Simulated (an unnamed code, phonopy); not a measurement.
# Aluminum: energy less the reference against volume, fitted and tested on a withheld row

System: Aluminum, 1 Al in the cell, space group Fm-3m. From the study “Al (Aluminum, Fm-3m): phonons against volume”.

Method: DFT LDA, scalar-relativistic, plane waves, PAW; PAW set soft_1 (unnamed code). Settings shared by all rows: cutoff 420 eV.

Results; the value marked ? is withheld:

```tsv
volume (Å³/atom)	energy less the reference (meV/atom)
15.313	3.844
15.55	?
15.786	0.000
16.023	0.901
16.26	3.478
16.576	9.276
```

**Question.** Fit the rows given and predict the energy less the reference at volume = 15.55 Å³/atom.

**Law.** Energy against volume follows the Birch–Murnaghan form, which is a polynomial in the Eulerian strain: second order (which fixes B′ at 4), a parabola in t = (V/16.023)^(−2/3) − 1. In symbols, E = c0 + c1 t + c2 t², with energy less the reference in meV/atom.

**Fit.** Least squares on 5 rows gives c0 = 0.89656, c1 = -176.486 and c2 = 8879.47.

```tsv
volume (Å³/atom)	t	computed	fit	computed − fit
15.313	0.030676	3.844	3.8386	0.0054
15.786	0.009984	0.000	0.0196	-0.0196
16.023	0	0.901	0.8966	0.0044
16.26	-0.0097409	3.478	3.4582	0.0198
16.576	-0.022367	9.276	9.2860	-0.0100
```

The slope vanishes at t = 0.009938, so the minimum lies at V = 16.023 × (1 + t)^(−3/2) = 15.79 Å³/atom. There B = V d²E/dV² = (4/9)(1 + t)² (d²E/dt²) / V = 81.7 GPa.

**Prediction.** At volume = 15.55 Å³/atom, t = 0.020177, so the law predicts 0.9506 meV/atom. The computed value is 0.922 meV/atom, 0.0286 below the prediction. The row lies between fitted rows, so this is an interpolation. The miss is 2.1 times the rms residual of the fit, 0.0136.

Measured cost of this study's runs, whether or not they are used above (unnamed code, LDA, Al, 1 atom, cutoff 420 eV), all on 8 threads of Arm Neoverse V1, shared host:

| run | k-mesh | q-mesh | runs | wall time |
| --- | --- | --- | --- | --- |
| SCF | 8×8×8 | – | 1 | 0.71 s |
| cell relaxation | 18×18×18 | – | 1 | 1.6 s |
| cell relaxation | 20×20×20 | – | 1 | 1 s |
| DFPT phonons | 20×20×20 | 4×4×4 | 6 | 26 to 27 s each |
| SCF | 20×20×20 | – | 5 | 0.39 to 0.93 s each |

[Logs are printed without paths, hosts, clocks, repeated set-up lines and the standing remarks that a program may print on its own settings, such as how far it seeks lower states.]

[Hosts, paths, dates, database ids (printed as entryN), source tags and the programs' standing remarks are cut or masked in the printed files.]

[A step with changed settings may run another functional than the one named; its input shows which.]
